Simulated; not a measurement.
# The self-interstitial O_i (6-fold void) in In6TeO12 (R-3) at charge +1

One charge state (+1) of a self-interstitial in In6TeO12 (R-3), run in a cell of 57 host atoms with 1 O put in.

Main program and level: unnamed code; plane-wave PAW DFT, LDA; relaxation and single points of a defect supercell at fixed charge in a uniform background.

## 1. The structure

The cell holds 58 atoms: 18 In, 3 Te and 37 O. Its edges and angles: a = 9.389 Å, b = 9.389 Å, c = 8.938 Å, α = 90.0°, β = 90.0°, γ = 120.0°. It derives from In6TeO12 (space group R-3). Nearest the centre at fractional (0.000, 1.000, 0.500): O58 at 0.00 Å, O39 at 2.18 Å, O49 at 2.18 Å, O40 at 2.18 Å, O36 at 2.18 Å, O55 at 2.18 Å, O33 at 2.18 Å, In13 at 2.56 Å. The cell carries charge +1.

Screening for the image-charge correction: ε∞ = (4.84, 4.84, 4.75), ε0 = (15.58, 15.58, 14.15), computed on the host (DFPT, LDA).

The cell's shortest repeat is 8.9 Å.

The run is spin-polarised, with the moment locked to 1 μB.

## 2. Relaxation, LDA

Random displacements of about 0.05 Å break the site symmetry at the start, so that the relaxation can reach a distorted minimum if there is one. Forces are taken at the zone centre alone. The cell holds 1 electron fewer than the neutral one, with a uniform background that keeps it neutral on the whole. The electron count is odd, so at least one spin is unpaired; this run locks the moment at 1 μB.

qp1_M1.relax/input.yaml

```yaml
crystal:
  lattice:
    - [9.38912535, 0.0, 0.0]
    - [-4.69456267, 8.13122107, 0.0]
    - [0.0, 0.0, 8.93815387]
  atoms:
    - { symbol: In, position: [0.08186484, 0.45211137, 0.31128852] }
    - { symbol: In, position: [0.41519817, 0.11877803, 0.97795518] }
    - { symbol: In, position: [0.7485315, 0.7854447, 0.64462185] }
    - { symbol: In, position: [0.2514685, 0.2145553, 0.35537815] }
    - { symbol: In, position: [0.58480183, 0.88122197, 0.02204482] }
    - { symbol: In, position: [0.91813516, 0.54788863, 0.68871148] }
    - { symbol: In, position: [0.29642014, 0.41519817, 0.02204482] }
    - { symbol: In, position: [0.62975347, 0.08186484, 0.68871148] }
    - { symbol: In, position: [0.9630868, 0.7485315, 0.35537815] }
    - { symbol: In, position: [0.0369132, 0.2514685, 0.64462185] }
    - { symbol: In, position: [0.37024653, 0.91813516, 0.31128852] }
    - { symbol: In, position: [0.70357986, 0.58480183, 0.97795518] }
    - { symbol: In, position: [0.2145553, 0.9630868, 0.64462185] }
    - { symbol: In, position: [0.54788863, 0.62975347, 0.31128852] }
    - { symbol: In, position: [0.88122197, 0.29642014, 0.97795518] }
    - { symbol: In, position: [0.11877803, 0.70357986, 0.02204482] }
    - { symbol: In, position: [0.45211137, 0.37024653, 0.68871148] }
    - { symbol: In, position: [0.7854447, 0.0369132, 0.35537815] }
    - { symbol: Te, position: [0.0, 0.0, 0.0] }
    - { symbol: Te, position: [0.33333333, 0.66666667, 0.66666667] }
    - { symbol: Te, position: [0.66666667, 0.33333333, 0.33333333] }
    - { symbol: O, position: [0.30300262, 0.47972085, 0.78256286] }
    - { symbol: O, position: [0.63633595, 0.14638752, 0.44922953] }
    - { symbol: O, position: [0.96966929, 0.81305419, 0.1158962] }
    - { symbol: O, position: [0.14638752, 0.51005157, 0.55077047] }
    - { symbol: O, position: [0.47972085, 0.17671823, 0.21743714] }
    - { symbol: O, position: [0.81305419, 0.8433849, 0.8841038] }
    - { symbol: O, position: [0.17671823, 0.69699738, 0.78256286] }
    - { symbol: O, position: [0.51005157, 0.36366405, 0.44922953] }
    - { symbol: O, position: [0.8433849, 0.03033071, 0.1158962] }
    - { symbol: O, position: [0.31028737, 0.44558428, 0.27001984] }
    - { symbol: O, position: [0.6436207, 0.11225095, 0.93668651] }
    - { symbol: O, position: [0.97695404, 0.77891761, 0.60335318] }
    - { symbol: O, position: [0.11225095, 0.46863024, 0.06331349] }
    - { symbol: O, position: [0.44558428, 0.13529691, 0.72998016] }
    - { symbol: O, position: [0.77891761, 0.80196357, 0.39664682] }
    - { symbol: O, position: [0.13529691, 0.68971263, 0.27001984] }
    - { symbol: O, position: [0.46863024, 0.3563793, 0.93668651] }
    - { symbol: O, position: [0.80196357, 0.02304596, 0.60335318] }
    - { symbol: O, position: [0.22108239, 0.19803643, 0.60335318] }
    - { symbol: O, position: [0.55441572, 0.86470309, 0.27001984] }
    - { symbol: O, position: [0.88774905, 0.53136976, 0.93668651] }
    - { symbol: O, position: [0.18694581, 0.1566151, 0.1158962] }
    - { symbol: O, position: [0.52027915, 0.82328177, 0.78256286] }
    - { symbol: O, position: [0.85361248, 0.48994843, 0.44922953] }
    - { symbol: O, position: [0.1566151, 0.96966929, 0.8841038] }
    - { symbol: O, position: [0.48994843, 0.63633595, 0.55077047] }
    - { symbol: O, position: [0.82328177, 0.30300262, 0.21743714] }
    - { symbol: O, position: [0.19803643, 0.97695404, 0.39664682] }
    - { symbol: O, position: [0.53136976, 0.6436207, 0.06331349] }
    - { symbol: O, position: [0.86470309, 0.31028737, 0.72998016] }
    - { symbol: O, position: [0.03033071, 0.18694581, 0.8841038] }
    - { symbol: O, position: [0.36366405, 0.85361248, 0.55077047] }
    - { symbol: O, position: [0.69699738, 0.52027915, 0.21743714] }
    - { symbol: O, position: [0.02304596, 0.22108239, 0.39664682] }
    - { symbol: O, position: [0.3563793, 0.88774905, 0.06331349] }
    - { symbol: O, position: [0.68971263, 0.55441572, 0.72998016] }
    - { symbol: O, position: [0.0, 1.0, 0.5] }
  host:
    repeats: [1, 1, 1]
    atoms:
      - { symbol: In, position: [0.08186484, 0.45211137, 0.31128852] }
      - { symbol: In, position: [0.41519817, 0.11877803, 0.97795518] }
      # ... 55 more atoms of the perfect host
total_charge: 1
basis:
  ecutwfc: 420
  xc_grid: 2
hamiltonian:
  xc: lda
kpoints:
  mp_grid: { grid: [1, 1, 1] }
magnetization:
  spin_polarized: true
  initial_magnetization: 1
  spin_locking: { lock_magnetization: hard }
scf:
  occupations: { method: fixed }
  max_iter: 80
output:
  forces: true
  charged_corrections:
    epsilon: [4.84, 4.84, 4.75]
    static_epsilon: [15.58, 15.58, 14.15]
    defect_position: [0.0, 1.0, 0.5]
relax:
  f_tol: 0.02
  max_steps: 80
  random_displacement: { amplitude: 0.05, seed: 9546 }
checkpoint:
  write: "../qp1_M1.relax.run"
  compress: false
  write_wavefunctions: true
  write_every: 100000
```

On the command line:

```sh
dft run input.yaml --threads 4 --pin off --max-ram 6594MiB --backend cpu --events-out ev --progress --plain --runs-dir out
```

Numbers of over 12 decimals in the logs are rounded to 6 here.

The program printed:

```text
[... repeated set-up lines and file paths are left out, and long positions are rounded to six places ...]
Engine: dft, aarch64-unknown-linux-gnu
Pseudopotentials: kind: paw
Pseudopotential: In, paw, valence charge 13, recommended cutoff 420 eV (normal), In.paw
Pseudopotential: Te, paw, valence charge 16, recommended cutoff 420 eV (normal), Te.paw
Pseudopotential: O, paw, valence charge 6, recommended cutoff 420 eV (normal), O.paw
Functional definition: SPW92
  exchange = slater_x
  correlation = pw_c
Crystal: 58 atoms, lattice volume = 682.384 Å³
Basis set: ecut = 420 eV, 13385 PW (Γ), exchange–correlation on 128×128×120 points (8 copies of the dense FFT grid, shifted against one another)
Bands: 310, of which v1, the nominal top of the filled ones, is band 252 counted from 1 (251 counted from 0)
Symmetry: 1 space group operations
k-points: 1
Non-local potential: In, projectors of the file, l = 0: 2, l = 1: 2, l = 2: 2, l = 3: 2
Non-local potential: Te, projectors of the file, l = 0: 2, l = 1: 2, l = 2: 2, l = 3: 2
Non-local potential: O, projectors of the file, l = 0: 2, l = 1: 2, l = 2: 1
PAW form: soft (Blöchl's): semilocal exchange-correlation on the pseudo side does not see the compensation charge
PAW frozen core: In, regenerated for the run's functional, and the local potential with it (the file was generated under x = pbe(κ = 0.804, μ = 0.219515), c = pbe(β = 0.066725))
PAW frozen core: Te, regenerated for the run's functional, and the local potential with it (the file was generated under x = pbe(κ = 0.804, μ = 0.219515), c = pbe(β = 0.066725))
PAW frozen core: O, regenerated for the run's functional, and the local potential with it (the file was generated under x = pbe(κ = 0.804, μ = 0.219515), c = pbe(β = 0.066725))
PAW one-centre angular grid: In, 590 points (default); XC on 64 Gauss nodes
PAW one-centre angular grid: Te, 590 points (default); XC on 64 Gauss nodes
PAW one-centre angular grid: O, 110 points (default); XC on 64 Gauss nodes
Initial density: superposition of atomic densities (chi_scale 0.1, normalization cell, long waves kept (reshape's long-wave potential 0.28 eV rms))
Starting moments: Σ|m| = 1 μB on 58 of 58 sites
Initial wavefunctions: pseudopotential atomic-orbital guess
Functional: x = slater, c = lda
SCF iter   1: F=—  HF=-139271.224556 eV  |F-HF|=—  |Δ(HF+E_count)|=         —  Δρ=5.74e-2 (↑4.79e-2 ↓5.74e-2)  dr2=1.07e2  dr2_m=6.55e-1  M=1.000 μB ∫|m|=1.058 μB  β_m=0.30  ethr=3.10e-3  ⟨swp⟩=4.0  Hψ=2052  notcnv=0  defer=112
preconditioner: auto → Resta (q_TF=auto, 2.593 Å⁻¹)  ε∞=4.4  [insulator: Δε(μ)=0.401 eV  Ē_g=16.689 eV  n_scr=198 (ndim 8)  ℏωp=30.9 eV  f_vac=0.000  ε∞_Penn≈4.4]
spin=Collinear: Resta preconditioning applied to the charge; magnetization (m = ρ↑ − ρ↓) channel mixes plain (no charge-response kernel on spin).
SCF iter   2: F=—  HF=-139264.334961 eV  |F-HF|=—  |Δ(HF+E_count)|=    6.89e0  Δρ=4.54e-2 (↑4.09e-2 ↓4.54e-2)  dr2=6.71e1  dr2_m=1.67e-1  M=1.000 μB ∫|m|=1.081 μB  β_m=0.28  ethr=3.10e-3  ⟨swp⟩=3.0  Hψ=1242  notcnv=0  defer=113
SCF iter   3: F=—  HF=-139257.643562 eV  |F-HF|=—  |Δ(HF+E_count)|=    6.69e0  Δρ=2.62e-2 (↑2.38e-2 ↓2.62e-2)  dr2=1.30e1  dr2_m=4.64e-1  M=1.000 μB ∫|m|=1.079 μB  β_m=0.38  ethr=3.10e-3  ⟨swp⟩=3.0  Hψ=1146  notcnv=0  defer=113
SCF iter   4: F=—  HF=-139254.776792 eV  |F-HF|=—  |Δ(HF+E_count)|=    2.87e0  Δρ=2.12e-2 (↑2.12e-2 ↓1.93e-2)  dr2=7.93e0  dr2_m=4.40e-1  M=1.000 μB ∫|m|=1.198 μB  β_m=0.36  ethr=2.59e-3  ⟨swp⟩=2.0  Hψ=1078  notcnv=0  defer=112
SCF iter   5: F=—  HF=-139253.825417 eV  |F-HF|=—  |Δ(HF+E_count)|=   9.51e-1  Δρ=1.15e-2 (↑1.15e-2 ↓1.15e-2)  dr2=2.70e0  dr2_m=9.94e-2  M=1.000 μB ∫|m|=1.310 μB  β_m=0.34  ethr=1.58e-3  ⟨swp⟩=2.0  Hψ=641  notcnv=0  defer=113
SCF iter   6: F=—  HF=-139253.484454 eV  |F-HF|=—  |Δ(HF+E_count)|=   3.41e-1  Δρ=7.63e-3 (↑7.63e-3 ↓6.16e-3)  dr2=4.75e-1  dr2_m=1.94e-1  M=1.000 μB ∫|m|=1.705 μB  β_m=0.53  ethr=5.36e-4  ⟨swp⟩=2.0  Hψ=679  notcnv=0  defer=113
SCF iter   7: F=—  HF=-139253.530033 eV  |F-HF|=—  |Δ(HF+E_count)|=   4.56e-2  Δρ=5.67e-3 (↑5.09e-3 ↓5.67e-3)  dr2=1.85e-1  dr2_m=8.86e-2  M=1.000 μB ∫|m|=2.082 μB  β_m=0.72  ethr=9.45e-5  ⟨swp⟩=3.0  Hψ=985  notcnv=0  defer=113
SCF iter   8: F=—  HF=-139253.560800 eV  |F-HF|=—  |Δ(HF+E_count)|=   3.08e-2  Δρ=3.89e-3 (↑3.89e-3 ↓2.93e-3)  dr2=1.21e-1  dr2_m=1.18e-2  M=1.000 μB ∫|m|=2.137 μB  β_m=0.62  ethr=3.69e-5  ⟨swp⟩=3.0  Hψ=1146  notcnv=0  defer=113
SCF iter   9: F=—  HF=-139253.544534 eV  |F-HF|=—  |Δ(HF+E_count)|=   1.63e-2  Δρ=1.79e-3 (↑1.79e-3 ↓1.31e-3)  dr2=1.40e-2  dr2_m=6.12e-3  M=1.000 μB ∫|m|=2.217 μB  β_m=0.81  ethr=2.40e-5  ⟨swp⟩=3.0  Hψ=985  notcnv=0  defer=113
SCF iter  10: F=—  HF=-139253.547661 eV  |F-HF|=—  |Δ(HF+E_count)|=   3.13e-3  Δρ=1.37e-3 (↑9.75e-4 ↓1.37e-3)  dr2=1.99e-2  dr2_m=3.79e-3  M=1.000 μB ∫|m|=2.263 μB  β_m=0.75  ethr=2.79e-6  ⟨swp⟩=2.0  Hψ=989  notcnv=0  defer=113
SCF iter  11: F=—  HF=-139253.548738 eV  |F-HF|=—  |Δ(HF+E_count)|=   1.08e-3  Δρ=1.15e-3 (↑7.49e-4 ↓1.15e-3)  dr2=1.85e-2  dr2_m=1.49e-3  M=1.000 μB ∫|m|=2.309 μB  β_m=0.65  ethr=2.79e-6  ⟨swp⟩=2.5  Hψ=985  notcnv=0  defer=113
SCF iter  12: F=—  HF=-139253.547664 eV  |F-HF|=—  |Δ(HF+E_count)|=   1.07e-3  Δρ=6.15e-4 (↑5.13e-4 ↓6.15e-4)  dr2=2.09e-3  dr2_m=1.08e-3  M=1.000 μB ∫|m|=2.305 μB  β_m=0.83  ethr=2.79e-6  ⟨swp⟩=2.0  Hψ=983  notcnv=0  defer=113
SCF iter  13: F=—  HF=-139253.549238 eV  |F-HF|=—  |Δ(HF+E_count)|=   1.57e-3  Δρ=4.11e-4 (↑3.73e-4 ↓4.11e-4)  dr2=2.97e-3  dr2_m=2.02e-4  M=1.000 μB ∫|m|=2.319 μB  β_m=0.72  ethr=4.15e-7  ⟨swp⟩=2.0  Hψ=1093  notcnv=0  defer=108
SCF iter  14: F=—  HF=-139253.549046 eV  |F-HF|=—  |Δ(HF+E_count)|=   1.92e-4  Δρ=2.03e-4 (↑1.74e-4 ↓2.03e-4)  dr2=5.34e-4  dr2_m=6.31e-5  M=1.000 μB ∫|m|=2.316 μB  β_m=0.67  ethr=4.15e-7  ⟨swp⟩=2.0  Hψ=982  notcnv=0  defer=108
SCF iter  15: F=—  HF=-139253.548979 eV  |F-HF|=—  |Δ(HF+E_count)|=   6.67e-5  Δρ=1.12e-4 (↑1.12e-4 ↓8.73e-5)  dr2=1.12e-4  dr2_m=3.78e-5  M=1.000 μB ∫|m|=2.316 μB  β_m=0.66  ethr=1.06e-7  ⟨swp⟩=2.0  Hψ=980  notcnv=0  defer=108
SCF iter  16: F=—  HF=-139253.548996 eV  |F-HF|=—  |Δ(HF+E_count)|=   1.74e-5  Δρ=4.14e-5 (↑3.06e-5 ↓4.14e-5)  dr2=1.28e-5  dr2_m=4.84e-6  M=1.000 μB ∫|m|=2.318 μB  β_m=0.67  ethr=2.24e-8  ⟨swp⟩=2.0  Hψ=979  notcnv=0  defer=108
SCF iter  17: F=—  HF=-139253.548999 eV  |F-HF|=—  |Δ(HF+E_count)|=   2.67e-6  Δρ=2.34e-5 (↑2.34e-5 ↓2.12e-5)  dr2=3.83e-6  dr2_m=2.11e-6  M=1.000 μB ∫|m|=2.319 μB  β_m=0.70  ethr=1.99e-9  ⟨swp⟩=3.5  Hψ=1602  notcnv=0
[...]
relax step  14: F+E_penalty+E_count = -139257.00880582 eV  Δ(F+E_penalty+E_count) = -2.706e-3 eV  max|allowed force component| = 2.934e-2 eV/Å  Δτ_max = 0.0151 Å  (7 SCF iters, dr2 threshold 9.16e-7 eV, accepted)
relax step  15: F+E_penalty+E_count = -139257.00675413 eV  Δ(F+E_penalty+E_count) = +2.052e-3 eV  max|allowed force component| = 7.409e-2 eV/Å  Δτ_max = 0.0476 Å  (9 SCF iters, rejected (line search))
SCF iter   1: F=—  HF=-139257.012476 eV  |F-HF|=—  |Δ(HF+E_count)|=         —  Δρ=2.11e-3 (↑2.11e-3 ↓2.03e-3)  dr2=3.22e-2  dr2_m=6.52e-3  M=1.000 μB ∫|m|=1.074 μB  β_m=0.30  ethr=6.42e-5  ⟨swp⟩=4.5  Hψ=1356  notcnv=0  defer=113
SCF iter   2: F=—  HF=-139257.008691 eV  |F-HF|=—  |Δ(HF+E_count)|=   3.79e-3  Δρ=1.43e-3 (↑1.43e-3 ↓1.18e-3)  dr2=7.21e-3  dr2_m=3.11e-3  M=1.000 μB ∫|m|=1.074 μB  β_m=0.43  ethr=6.40e-6  ⟨swp⟩=2.0  Hψ=1145  notcnv=0  defer=113
SCF iter   3: F=—  HF=-139257.008703 eV  |F-HF|=—  |Δ(HF+E_count)|=   1.19e-5  Δρ=6.36e-4 (↑6.36e-4 ↓5.38e-4)  dr2=1.59e-3  dr2_m=6.83e-4  M=1.000 μB ∫|m|=1.074 μB  β_m=0.52  ethr=1.43e-6  ⟨swp⟩=2.0  Hψ=884  notcnv=0  defer=108
SCF iter   4: F=—  HF=-139257.008832 eV  |F-HF|=—  |Δ(HF+E_count)|=   1.29e-4  Δρ=9.08e-5 (↑6.54e-5 ↓9.08e-5)  dr2=7.92e-5  dr2_m=1.23e-5  M=1.000 μB ∫|m|=1.075 μB  β_m=0.59  ethr=3.17e-7  ⟨swp⟩=2.0  Hψ=987  notcnv=0  defer=107
SCF iter   5: F=—  HF=-139257.009661 eV  |F-HF|=—  |Δ(HF+E_count)|=   8.29e-4  Δρ=4.31e-5 (↑3.44e-5 ↓4.31e-5)  dr2=2.57e-5  dr2_m=1.60e-6  M=1.000 μB ∫|m|=1.075 μB  β_m=0.60  ethr=1.57e-8  ⟨swp⟩=2.0  Hψ=987  notcnv=0  defer=106
SCF iter   6: F=—  HF=-139257.009657 eV  |F-HF|=—  |Δ(HF+E_count)|=   3.64e-6  Δρ=1.08e-5 (↑9.26e-6 ↓1.08e-5)  dr2=1.70e-6  dr2_m=1.51e-7  M=1.000 μB ∫|m|=1.075 μB  β_m=0.70  ethr=5.12e-9  ⟨swp⟩=2.0  Hψ=987  notcnv=0  defer=106
SCF iter   7: F=—  HF=-139257.009657 eV  |F-HF|=—  |Δ(HF+E_count)|=   7.97e-8  Δρ=7.06e-6 (↑5.63e-6 ↓7.06e-6)  dr2=8.18e-7  dr2_m=3.26e-8  M=1.000 μB ∫|m|=1.075 μB  β_m=0.64  ethr=3.38e-10  ⟨swp⟩=2.0  Hψ=983  notcnv=0  defer=106
iter 8 did not close the SCF: its close was put off for a magnetic moment that had not settled (scf_convergence_deferred on its scf_iter line)
SCF iter   8: F=-139257.009657 eV  HF=-139257.009657 eV  |F-HF|=1.64e-8  |Δ(HF+E_count)|=   1.07e-7  Δρ=1.69e-6 (↑1.36e-6 ↓1.69e-6)  dr2=4.72e-8  dr2_m=2.87e-9  M=1.000 μB ∫|m|=1.075 μB  β_m=0.72  ethr=1.99e-11  ⟨swp⟩=2.0  Hψ=2079  notcnv=0
SCF iter   9: F=-139257.009657 eV  HF=-139257.009657 eV  |F-HF|=1.17e-8  |Δ(HF+E_count)|=   2.59e-9  Δρ=1.02e-6 (↑7.57e-7 ↓1.02e-6)  dr2=1.65e-8  dr2_m=7.08e-10  M=1.000 μB ∫|m|=1.075 μB  ethr=9.38e-12  ⟨swp⟩=1.5  Hψ=1639  notcnv=0
SCF 16 converged in 9 iterations: F = -139257.009657 eV  dr2 = 1.65e-8
relax step  16: F+E_penalty+E_count = -139257.00965724 eV  Δ(F+E_penalty+E_count) = -8.514e-4 eV  max|allowed force component| = 1.309e-2 eV/Å  Δτ_max = 0.0176 Å  (9 SCF iters, accepted)
NSCF: frozen V_eff on 1 k-points
the band table was solved once a step of the walk had ended and its energy, with any forces and stress, was formed, with the checks that follow a solve (2503 applications of the Hamiltonian). They found nothing against the state; [...]
SCF converged after 9 iterations
Stability checked in part: among states of this total moment the steps that led to this state did not find it unstable. No probe was made; neither looks for a lower state of another moment (fixed_total_moment; see scf.lower_state_search)
Magnetization: 1.0000 μB (252.0000 up, 251.0000 down)
Absolute magnetization: 1.0780 μB (∫|ρ↑−ρ↓|, with the PAW one-centre terms)
Spin contamination: 0.0017 ħ² per cell (⟨S²⟩ above its minimum at these occupations)
Per-site moments (μB) at R_I (Å): [(0.00154589, 0.852457), (-5.159455117975603e-6, 0.850259), (-1.0730128784751944e-5, 0.842098), [... 55 left out ...]
Free energy (F): -139257.009657 eV
Harris-Foulkes:  -139257.009657 eV  (|F-HF|=1.17e-8)
Internal energy: -139257.009657 eV  (E = F + TS)
E sigma→0 (E₀):  -139257.009657 eV
Fermi energy:    9.423409 (↑ 9.393723, ↓ 9.423409) eV
--- Per-component energies (eV) ---
  E_band       = -407.684039
  E_kinetic    = 11459.929858
  E_local      = -32016.154066  (includes V_loc(G=0)·N_el)
  E_nonlocal   = 7682.133217
  E_hartree    = 13092.224089
  E_xc         = -6861.701831
  E_vxc        = -5547.370639  (∫ρ·V_xc dr)
  E_paw        = -91385.594203  (= ΣΔE_a)
  E_vpaw       = -8170.763414  (= ΣTr[D̂ρ^β])
  E_aug_tail   = 0.092036  (compensation charges beyond the density's cutoff)
  E_ewald      = -41238.682490
  E_core_change = 10.743734  (= ΣΔE_core)
  E_smearing   = -0.000000  (= −TS)
  E_closure    = 0.000000  (closes the sum)
  E_deformation_potential = 18.298923  (in the stress; not in F)
  Σ components = -139257.009657   (vs F -139257.009657, Δ=0.00e0)
--- Forces (eV/Å), atoms counted from 1 ---
  atom   1  In     0.00104733    -0.00059149    -0.00106158
  atom   2  In    -0.00028299     0.00098925    -0.00091572
  atom   3  In     0.00033459     0.01301808     0.01309013
  [... 9 atoms left out ...]
  atom  13  In    -0.00771260    -0.00056356    -0.00639558
  [... 4 atoms left out ...]
  atom  18  In     0.00057580     0.00348512    -0.00383445
  [... 14 atoms left out ...]
  atom  33  O     -0.00284982     0.00112350    -0.00590286
  [... 2 atoms left out ...]
  atom  36  O      0.00596503     0.00192023    -0.00128242
  [... 2 atoms left out ...]
  atom  39  O      0.00808629    -0.01269618     0.00322507
  atom  40  O     -0.00523772    -0.00181591    -0.00194842
  [... 8 atoms left out ...]
  atom  49  O     -0.00543165     0.00298124    -0.00327079
  [... 5 atoms left out ...]
  atom  55  O     -0.00007740    -0.00819460     0.00569693
  [... 2 atoms left out ...]
  atom  58  O     -0.00449729     0.00509244    -0.00734075
  max |Σ_I F_I| component: 2.81e-5 eV/Å
--- Charged-cell corrections in eV (Makov–Payne, q = +1.000 e, ε = [15.580, 15.580, 14.150]) ---
  F (periodic)     = -139257.009657  (uncorrected; the corrections below are reported, never added to it)
  E_corr1          = +0.154780  (monopole, q²α_M/2ε̄L, of the cell on which ε is isotropic)
  F Makov-Payne    = -139256.854877  (F + E_corr1; no measured alignment; for a localised charge, not one spread in a band: unchecked)
  no potential alignment in this run, which stands beside a crystal: run the host's input off dft write-host-input, and read the two finished runs by dft place-levels (neither reads a slab, a wire or a sheet, whose cell leaves a vacuum)
--- Band table (eV) ---
  k-point 0 ↑: bands = ["-28.1035", "-28.0879", "-28.0177", "-27.9990", [... 302 left out ...] "19.8471", "19.9807", "20.0347", "20.1254"]
  k-point 0 ↓: bands = ["-28.1032", "-28.0879", "-28.0175", "-27.9988", [... 302 left out ...] "19.8578", "19.9882", "20.0441", "20.1307"]
--- Relaxed structure (16 steps of the walk, 15 accepted, 0 SCFs on fresh bases) ---
  F+E_penalty+E_count = -139257.00965724 eV   max|allowed force component| = 1.309e-2 eV/Å
  atoms:
    - { symbol: In, position: [0.079924, 0.450893, 0.309966] }
    - { symbol: In, position: [0.409338, 0.118426, 0.981674] }
    - { symbol: In, position: [0.747001, 0.756475, 0.633846] }
    [... 9 atoms left out ...]
    - { symbol: In, position: [0.209178, 0.960592, 0.640201] }
    [... 4 atoms left out ...]
    - { symbol: In, position: [0.787490, 0.046002, 0.334652] }
    [... 14 atoms left out ...]
    - { symbol: O, position: [0.977181, 0.765861, 0.595965] }
    [... 2 atoms left out ...]
    - { symbol: O, position: [0.781292, 0.804934, 0.392582] }
    [... 2 atoms left out ...]
    - { symbol: O, position: [0.757857, -0.009761, 0.592402] }
    - { symbol: O, position: [0.229907, 0.203017, 0.597495] }
    [... 8 atoms left out ...]
    - { symbol: O, position: [0.194592, 0.973486, 0.395163] }
    [... 5 atoms left out ...]
    - { symbol: O, position: [0.019667, 0.220190, 0.402707] }
    [... 2 atoms left out ...]
    - { symbol: O, position: [-0.088823, 1.032178, 0.636385] }
```

The job ended after 2.8 min (4 threads of Arm Neoverse V2, shared host; peak memory 1.5 GiB; 11 min of CPU time).

(Continued in part 2 of 2.)

[Logs are printed without paths, hosts, clocks, repeated set-up lines and the standing remarks that a program may print on its own settings, such as how far it seeks lower states.]

[Hosts, paths, dates, database ids (printed as entryN), source tags and the programs' standing remarks are cut or masked in the printed files.]

[A defect's name tells the site on which it was built; relaxed atoms can leave that site.]

[For some hosts the program warned that the k-mesh of the response run may be too coarse for force constants and the static dielectric constant; such warnings are not shown here.]
